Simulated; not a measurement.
# Phonons of SnS (Pnma) against volume, part 2 of 3

Aim: how do the optical modes of SnS (Pnma) move with volume?

DFT PBEsol+D3(BJ), scalar-relativistic, plane waves, PAW; PAW set soft_1.

So far, mean high-frequency dielectric constant: step 5 (zone-centre response at rest) 23.1.

In doubt: the program warns that the response may not be converged on this k-mesh (steps 7, 9), which bears on the force constants and all frequencies.

**6. A member of the series: 0.96 times the volume at rest**

The cell is set to 0.96 times the volume at rest, and shape and atoms relax at that volume.

input.yaml

```yaml
crystal:
  lattice:
    - [10.765055955, 0.0, 0.0]
    - [0.0, 3.9130849663, 0.0]
    - [0.0, 0.0, 4.0396400373]
  atoms:
    - { symbol: S, position: [0.8559262641, 0.25, 0.4768110684] }
    - { symbol: S, position: [0.6440737359, 0.75, 0.9768110684] }
    - { symbol: S, position: [0.3559262641, 0.25, 0.0231889316] }
    - { symbol: S, position: [0.1440737359, 0.75, 0.5231889316] }
    - { symbol: Sn, position: [0.1169481533, 0.25, 0.0853248633] }
    - { symbol: Sn, position: [0.3830518467, 0.75, 0.5853248633] }
    - { symbol: Sn, position: [0.6169481533, 0.25, 0.4146751367] }
    - { symbol: Sn, position: [0.8830518467, 0.75, 0.9146751367] }
kpoints:
  mp_grid: { grid: [4, 8, 8] }
hamiltonian:
  xc: pbesol
  dispersion: d3bj
  pseudopotentials: { kind: paw, paw: { folder: soft_1 }, xc_functional: pbe }
scf:
  occupations: { method: gaussian, width: 0.02 }
output:
  forces: true
  stress: true
  eigenvalues: true
relax:
  adjacent_minimum: "off"
  f_tol: 0.001
  max_steps: 60
  cell: { stress_tol: 0.01, fix: [volume] }
```

The run is started by

```bash
dft run input.yaml --threads 4 --pin off --max-ram 16384MiB --backend cpu --events-out ev --progress --plain --runs-dir out
```

Run time: 23 s. Hardware: 4 threads of AMD EPYC 9R45, shared host; peak memory 0.85 GiB.

The steps of the relaxation:

```
step  energy less that of the first step (eV)  largest force component (eV/Å)  pressure (GPa)  volume (Å³)
   1                                   0.0000                          0.0976            2.65       170.17
   2                                   0.0065                          0.1522            2.02       170.17
   3                                  -0.0034                          0.0159            2.36       170.17
   4                                  -0.0038                          0.0164            2.33       170.17
   5                                  -0.0042                          0.0201            2.22       170.17
   6                                  -0.0044                          0.0040            2.23       170.17
   7                                  -0.0045                          0.0009            2.24       170.17
  8*                                  -0.0046                          0.0009            2.24       170.17
```

Relaxation steps marked * repeat the geometry before them on a plane-wave basis chosen anew for their cell, so energy and pressure can jump there. Relaxation step 2 was tried and not accepted.

Forces are held to the 8 operations that the run works with; a distortion that breaks them can't arise in this run.

```
conventional cell, symmetrised  before   after  change
                         a (Å)  10.765  10.771  +0.1 %
                         b (Å)   3.913   3.926  +0.3 %
                         c (Å)   4.040   4.024  -0.4 %
              volume (Å³/atom)   21.27   21.27  +0.0 %
```

The atoms that moved most (Å, as changes of fractional coordinates times the final cell):

```
atom      dx     dy      dz  length
 Sn6   0.001  0.000  -0.036   0.036
 Sn7  -0.001  0.000   0.036   0.036
 Sn8   0.001  0.000   0.036   0.036
 Sn5  -0.001  0.000  -0.036   0.036
  S3   0.008  0.000  -0.006   0.009
  S2  -0.008  0.000   0.006   0.009
  S4  -0.008  0.000  -0.006   0.009
  S1   0.008  0.000   0.006   0.009
```

The relaxed structure:

```cif
data_structure
_symmetry_space_group_name_H-M 'P 1'
_symmetry_Int_Tables_number 1
_cell_length_a 10.7715
_cell_length_b 3.9259
_cell_length_c 4.0240
_cell_angle_alpha 90.000
_cell_angle_beta 90.000
_cell_angle_gamma 90.000
_cell_volume 170.17
loop_
_atom_site_label
_atom_site_type_symbol
_atom_site_fract_x
_atom_site_fract_y
_atom_site_fract_z
_atom_site_occupancy
S1 S 0.85663 0.25000 0.47820 1
S2 S 0.64337 0.75000 0.97820 1
S3 S 0.35663 0.25000 0.02180 1
S4 S 0.14337 0.75000 0.52180 1
Sn5 Sn 0.11681 0.25000 0.07646 1
Sn6 Sn 0.38319 0.75000 0.57646 1
Sn7 Sn 0.61681 0.25000 0.42354 1
Sn8 Sn 0.88319 0.75000 0.92354 1
```

This step gave:

| Quantity | Value |
| --- | --- |
| pressure | 2.239 GPa |
| gap on the k-mesh | 0.1710 eV |
| volume per atom | 21.27 Å³ |

The largest force component left is 0.93 meV/Å, at a pressure of 2.24 GPa.

**7. Zone-centre modes of the member: 0.96 times the volume at rest**

The zone-centre modes follow for 0.96 times the volume at rest, with the response to a field.

input.yaml, the sections that differ from step 6:

```yaml
crystal:
  lattice:
    - [10.7714959764, 0.0, 0.0]
    - [0.0, 3.9259306692, 0.0]
    - [0.0, 0.0, 4.0240149736]
  atoms:
    - { symbol: S, position: [0.8566293367, 0.25, 0.4781997918] }
    - { symbol: S, position: [0.6433706633, 0.75, 0.9781997918] }
    - { symbol: S, position: [0.3566293367, 0.25, 0.0218002082] }
    - { symbol: S, position: [0.1433706633, 0.75, 0.5218002082] }
    - { symbol: Sn, position: [0.1168123127, 0.25, 0.0764611173] }
    - { symbol: Sn, position: [0.3831876873, 0.75, 0.5764611173] }
    - { symbol: Sn, position: [0.6168123127, 0.25, 0.4235388827] }
    - { symbol: Sn, position: [0.8831876873, 0.75, 0.9235388827] }
output:
  eigenvalues: true
phonons:
  method: dfpt
  dielectric: true
  rigid_motions: translations
# kpoints, hamiltonian, scf: as in step 6
# relax: removed
```

Wall time 2.5 min (4 threads); peak memory 4.7 GiB; 9.7 min of CPU time.

This step gave:

- sum-rule residual before enforcement: 4.47e-5 eV/Å²
- miss of the charge sum rule: 0.03687 e
- estimated error of the dielectric tensor: 640.7
- estimated error of the Born charges: 94.83 e
- highest optical mode at the zone centre (no LO-TO term): 284.3 cm⁻¹
- lowest optical zone-centre mode: 34.08 cm⁻¹
- mean high-frequency dielectric constant: 28.24
- largest Born charge (third of the trace): -4.649 e
- mean static dielectric constant: 79.56
- top of the zone-centre spectrum with the field: 284.3 cm⁻¹

Without the LO-TO term. Patterns of degenerate modes are one choice out of their space. The modes at Γ (shares of kinetic energy by element, %):

```
mode  frequency (cm⁻¹)  symmetry  S %  Sn %
   1               0.0  acoustic   21    79
   2               0.0  acoustic   21    79
   3               0.0  acoustic   21    79
   4              34.1        Ag    6    94
   5              50.1        Au    4    96
   6              58.4       B3u    7    93
   7              60.1       B3g   16    84
   8              63.0       B2g    5    95
   9              74.0       B1g    5    95
  10              96.0       B2g   18    82
  11             104.5       B1u   12    88
  12             107.8        Ag   21    79
  13             117.8       B2u   79    21
  14             157.0       B1u   76    24
  15             160.4       B3g   84    16
  16             182.2        Ag   84    16
  17             187.3       B3u   79    21
  18             193.0        Au   96     4
  19             210.6       B3u   93     7
  20             215.6       B1g   95     5
  21             222.0       B2g   95     5
  22             241.3       B1u   91     9
  23             250.4        Ag   88    12
  24             284.3       B2g   82    18
```

Transverse modes. Infrared lines, with heights relative to the strongest:

```
position (cm⁻¹)  label  relative intensity
             34     Ag                 0.0
             50     Au                 0.0
             58    B3u                 0.0
             60    B3g                 0.0
             63    B2g                 0.0
             74    B1g                 0.0
             96    B2g                 0.0
            104    B1u                 2.5
            108     Ag                 0.0
            118    B2u                 100
            157    B1u                  68
            160    B3g                 0.0
            182     Ag                 0.0
            187    B3u                  64
            193     Au                 0.0
            211    B3u                 0.2
            216    B1g                 0.0
            222    B2g                 0.0
            241    B1u                 1.1
            250     Ag                 0.0
            284    B2g                 0.0
```

Without the LO-TO term the lowest optical mode is real, 34.1 cm⁻¹, and the highest lies at 284.3 cm⁻¹.

The log warns of the k mesh: “the force constants stand on the 4×8×8 k-mesh, whose period is 3.41 times the interband length at k = (0.0000, 0.2500, 0.0000), direct gap 0.880 eV, under 14: take them and everything formed from them as unconverged”. So the frequencies of this run count as unconverged too.

**8. Relaxation of a member: 1.06 times the volume at rest**

The cell is set to 1.06 times the volume at rest, and shape and atoms relax at that volume.

input.yaml, the sections that differ from step 7:

```yaml
crystal:
  lattice:
    - [11.1039001038, 0.0, 0.0]
    - [0.0, 3.9994782051, 0.0]
    - [0.0, 0.0, 4.2309119688]
  atoms:
    - { symbol: S, position: [0.8539248629, 0.25, 0.4752438424] }
    - { symbol: S, position: [0.6460751371, 0.75, 0.9752438424] }
    - { symbol: S, position: [0.3539248629, 0.25, 0.0247561576] }
    - { symbol: S, position: [0.1460751371, 0.75, 0.5247561576] }
    - { symbol: Sn, position: [0.1178919808, 0.25, 0.1065174794] }
    - { symbol: Sn, position: [0.3821080192, 0.75, 0.6065174794] }
    - { symbol: Sn, position: [0.6178919808, 0.25, 0.3934825206] }
    - { symbol: Sn, position: [0.8821080192, 0.75, 0.8934825206] }
output:
  forces: true
  stress: true
  eigenvalues: true
relax:
  adjacent_minimum: "off"
  f_tol: 0.001
  max_steps: 60
  cell: { stress_tol: 0.01, fix: [volume] }
# kpoints, hamiltonian, scf: as in step 7
# phonons: removed
```

It took 25 s on 4 threads; peak memory 0.88 GiB.

Relaxation path:

```
step  energy less that of the first step (eV)  largest force component (eV/Å)  pressure (GPa)  volume (Å³)
   1                                   0.0000                          0.0919           -2.79       187.89
   2                                   0.0055                          0.1221           -1.94       187.89
   3                                  -0.0044                          0.0109           -2.39       187.89
   4                                  -0.0047                          0.0089           -2.38       187.89
   5                                  -0.0050                          0.0099           -2.35       187.89
   6                                  -0.0051                          0.0010           -2.33       187.89
   7                                  -0.0051                          0.0001           -2.33       187.89
  8*                                  -0.0051                          0.0001           -2.33       187.89
```

Relaxation steps marked * repeat the geometry before them on a plane-wave basis chosen anew for their cell, so energy and pressure can jump there. Relaxation step 2 was tried and not accepted.

Forces are held to the 8 operations that the run works with; a distortion that breaks them can't arise in this run.

```
conventional cell, symmetrised  before   after  change
                         a (Å)  11.104  11.098  -0.1 %
                         b (Å)   3.999   3.983  -0.4 %
                         c (Å)   4.231   4.251  +0.5 %
              volume (Å³/atom)   23.49   23.49  -0.0 %
```

The atoms that moved most (Å, as changes of fractional coordinates times the final cell):

```
atom      dx     dy      dz  length
 Sn7   0.005  0.000  -0.024   0.025
 Sn5   0.005  0.000   0.024   0.025
 Sn6  -0.005  0.000   0.024   0.025
 Sn8  -0.005  0.000  -0.024   0.025
  S4   0.008  0.000  -0.001   0.008
  S1  -0.008  0.000   0.001   0.008
  S3  -0.008  0.000  -0.001   0.008
  S2   0.008  0.000   0.001   0.008
```

This step gave:

| Quantity | Value |
| --- | --- |
| pressure | -2.334 GPa |
| gap on the k-mesh | 0.7722 eV |
| volume per atom | 23.49 Å³ |

The largest force component left is 0.095 meV/Å, at a pressure of -2.33 GPa.

**9. Zone-centre modes of the member: 1.06 times the volume at rest**

The zone-centre modes follow for 1.06 times the volume at rest, with the response to a field.

input.yaml

```yaml
crystal:
  lattice:
    - [11.0978764611, 0.0, 0.0]
    - [0.0, 3.9827382188, 0.0]
    - [0.0, 0.0, 4.2510011455]
  atoms:
    - { symbol: S, position: [0.8532162767, 0.25, 0.4754214495] }
    - { symbol: S, position: [0.6467837233, 0.75, 0.9754214495] }
    - { symbol: S, position: [0.3532162767, 0.25, 0.0245785505] }
    - { symbol: S, position: [0.1467837233, 0.75, 0.5245785505] }
    - { symbol: Sn, position: [0.118369068, 0.25, 0.1122445351] }
    - { symbol: Sn, position: [0.381630932, 0.75, 0.6122445351] }
    - { symbol: Sn, position: [0.618369068, 0.25, 0.3877554649] }
    - { symbol: Sn, position: [0.881630932, 0.75, 0.8877554649] }
kpoints:
  mp_grid: { grid: [4, 8, 8] }
hamiltonian:
  xc: pbesol
  dispersion: d3bj
  pseudopotentials: { kind: paw, paw: { folder: soft_1 }, xc_functional: pbe }
scf:
  occupations: { method: fixed }
output:
  eigenvalues: true
phonons:
  method: dfpt
  dielectric: true
  rigid_motions: translations
```

Elapsed: 2.6 min, on 4 threads; peak memory 4.8 GiB; 10 min of CPU time.

Numbers from this step:

```
sum-rule residual before enforcement                    : 1.21e-4 eV/Å²
miss of the charge sum rule                             : 0.01918 e
estimated error of the dielectric tensor                : 0.1932
estimated error of the Born charges                     : 0.06641 e
highest optical mode at the zone centre (no LO-TO term) : 274.2 cm⁻¹
lowest optical zone-centre mode                         : 38.64 cm⁻¹
mean high-frequency dielectric constant                 : 18.08
largest Born charge (third of the trace)                : -3.871 e
mean static dielectric constant                         : 43.87
top of the zone-centre spectrum with the field          : 274.2 cm⁻¹
```

Without the LO-TO term. Patterns of degenerate modes are one choice out of their space. Modes at Γ, with each element's share of the kinetic energy:

```
mode  frequency (cm⁻¹)  symmetry  S %  Sn %
   1               0.0  acoustic   21    79
   2               0.0  acoustic   21    79
   3               0.0  acoustic   21    79
   4              38.6        Ag   12    88
   5              48.2       B3g   17    83
   6              54.8        Au    5    95
   7              64.1       B2g   17    83
   8              65.4       B3u    9    91
   9              66.5       B1g    5    95
  10              79.4       B2g    9    91
  11              91.8        Ag   20    80
  12              95.1       B1u   14    86
  13             140.2       B2u   79    21
  14             160.5       B3g   83    17
  15             173.2       B1u   72    28
  16             180.3       B3u   79    21
  17             187.5        Ag   74    26
  18             188.9        Au   95     5
  19             202.9       B1g   95     5
  20             208.8       B3u   91     9
  21             217.4       B2g   92     8
  22             220.1       B1u   92     8
  23             220.5        Ag   94     6
  24             274.2       B2g   82    18
```

Transverse modes. Lines of the infrared spectrum (strongest = 100):

```
position (cm⁻¹)  lines merged  relative intensity
             39             1                 0.0
             48             1                 0.0
             55             1                 0.0
             64             1                 0.0
             65             1                 0.2
             66             1                 0.0
             79             1                 0.0
             92             1                 0.0
             95             1                 5.5
            140             1                 100
            160             1                 0.0
            173             1                  60
            180             1                  80
            188             1                 0.0
            189             1                 0.0
            203             1                 0.0
            209             1                 3.9
            217             1                 0.0
            220             2                 7.1
            274             1                 0.0
```

Without the LO-TO term the lowest optical mode is real, 38.6 cm⁻¹, and the highest lies at 274.2 cm⁻¹.

The log warns of the k mesh: “the force constants stand on the 4×8×8 k-mesh, whose period is 6.64 times the interband length at k = (0.0000, 0.2500, 0.0000), direct gap 1.255 eV, under 14: take them and everything formed from them as unconverged”. So the frequencies of this run count as unconverged too.

(Continued in part 3 of 3.)

[Logs are printed without paths, hosts, clocks, repeated set-up lines and the standing remarks that a program may print on its own settings, such as how far it seeks lower states.]

[Hosts, paths, dates, database ids (printed as entryN), source tags and the programs' standing remarks are cut or masked in the printed files.]
